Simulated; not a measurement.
## Ir (Fm-3m, 1 atom in the cell): vibrational entropy S against temperature, fitted and tested on a withheld row

The database entry behind the starting cell differs from later determinations by our own check (0.1 to 0.3 % short, probably kX units), so it need not match the best structure at ambient conditions.

System: Ir (Fm-3m, 1 atom in the cell), 1 Ir in the cell. Cell as run: a = 2.736, b = 2.736, c = 2.736 Å, angles 60.0, 60.0, 60.0°, 1 atoms. From the study “Lattice dynamics of Ir (Fm-3m, 1 atom in the cell)”.

Method: DFT PBE, scalar-relativistic, plane waves, PAW. Settings shared by all rows: cutoff 420 eV, 20×20×20 k-mesh, 4×4×4 q-mesh, Methfessel-Paxton occupations, smearing width 0.2 eV. Spin-orbit coupling is left out, which can matter for the heavy elements here. These are harmonic frequencies at zero temperature: anharmonic shifts, linewidths and thermal expansion are left out.

Harmonic thermodynamic functions per atom, from the density of states. Interpolated from a 4×4×4 q mesh.

Computed values, one withheld:

| temperature (K) | vibrational entropy S (J/mol-atom/K) |
| --- | --- |
| 0 | 0.00 |
| 50 | 2.90 |
| 100 | 11.90 |
| 200 | 26.25 |
| 300 | 35.76 |
| 400 | 42.72 |
| 500 | ? |
| 600 | 52.67 |
| 700 | 56.48 |
| 800 | 59.79 |
| 900 | 62.72 |
| 1000 | 65.33 |

**Question.** What vibrational entropy S should the row at temperature = 500 K hold? Fit a suitable law to the other rows.

**Law.** At high temperature the harmonic entropy is S = 3R [ln(T/θ₀) + 1] + b/T², with kθ₀ the geometric mean of ħω, so S − 3R ln T is a straight line in 1/T² (3R = 24.943 J/(mol K), T in K). Only rows from 300 K up are used. In symbols, S − 3R ln T = c0 + c1 (10⁴/T²), with vibrational entropy S in J/mol-atom/K.

**Fit.** Least squares on 7 rows: the means are 0.0371096 for 10⁴/T² and -106.847 for S − 3R ln T; the sums about the means are Sxx = 0.00829651 and Sxy = 0.0378131. So c1 = Sxy/Sxx = 4.5577 and c0 = -106.847 − c1 × 0.0371096 = -107.016.

```
temperature (K)    10⁴/T²  S − 3R ln T  computed     fit  computed − fit
            300   0.11111    -106.5117     35.76  35.762          -0.002
            400    0.0625    -106.7275     42.72  42.716           0.004
            600  0.027778    -106.8912     52.67  52.672          -0.002
            700  0.020408    -106.9262     56.48  56.483          -0.003
            800  0.015625    -106.9469     59.79  59.792          -0.002
            900  0.012346    -106.9549     62.72  62.715           0.005
           1000      0.01    -106.9729     65.33  65.332          -0.002
```

The intercept is 3R (1 − ln θ₀), so θ₀ = exp(1 − c0/3R) = 198 K, or 138 cm⁻¹.

**Prediction.** At temperature = 500 K, 10⁴/T² = 0.04, the fit gives S − 3R ln T = -106.8337, so the law predicts 48.180 J/mol-atom/K. The computed value is 48.18 J/mol-atom/K, within one unit of its last digit of the prediction. The row lies between fitted rows, so this is an interpolation.

Measured cost: 2.1 min on 4 threads of Arm Neoverse V2, shared host (DFPT phonons, PBE, Ir, 1 atom, k-mesh 20×20×20, cutoff 420 eV, q-mesh 4×4×4).

[Logs are printed without paths, hosts, clocks, repeated set-up lines and the standing remarks that a program may print on its own settings, such as how far it seeks lower states.]

[Hosts, paths, dates, database ids (printed as entryN), source tags and the programs' standing remarks are cut or masked in the printed files.]
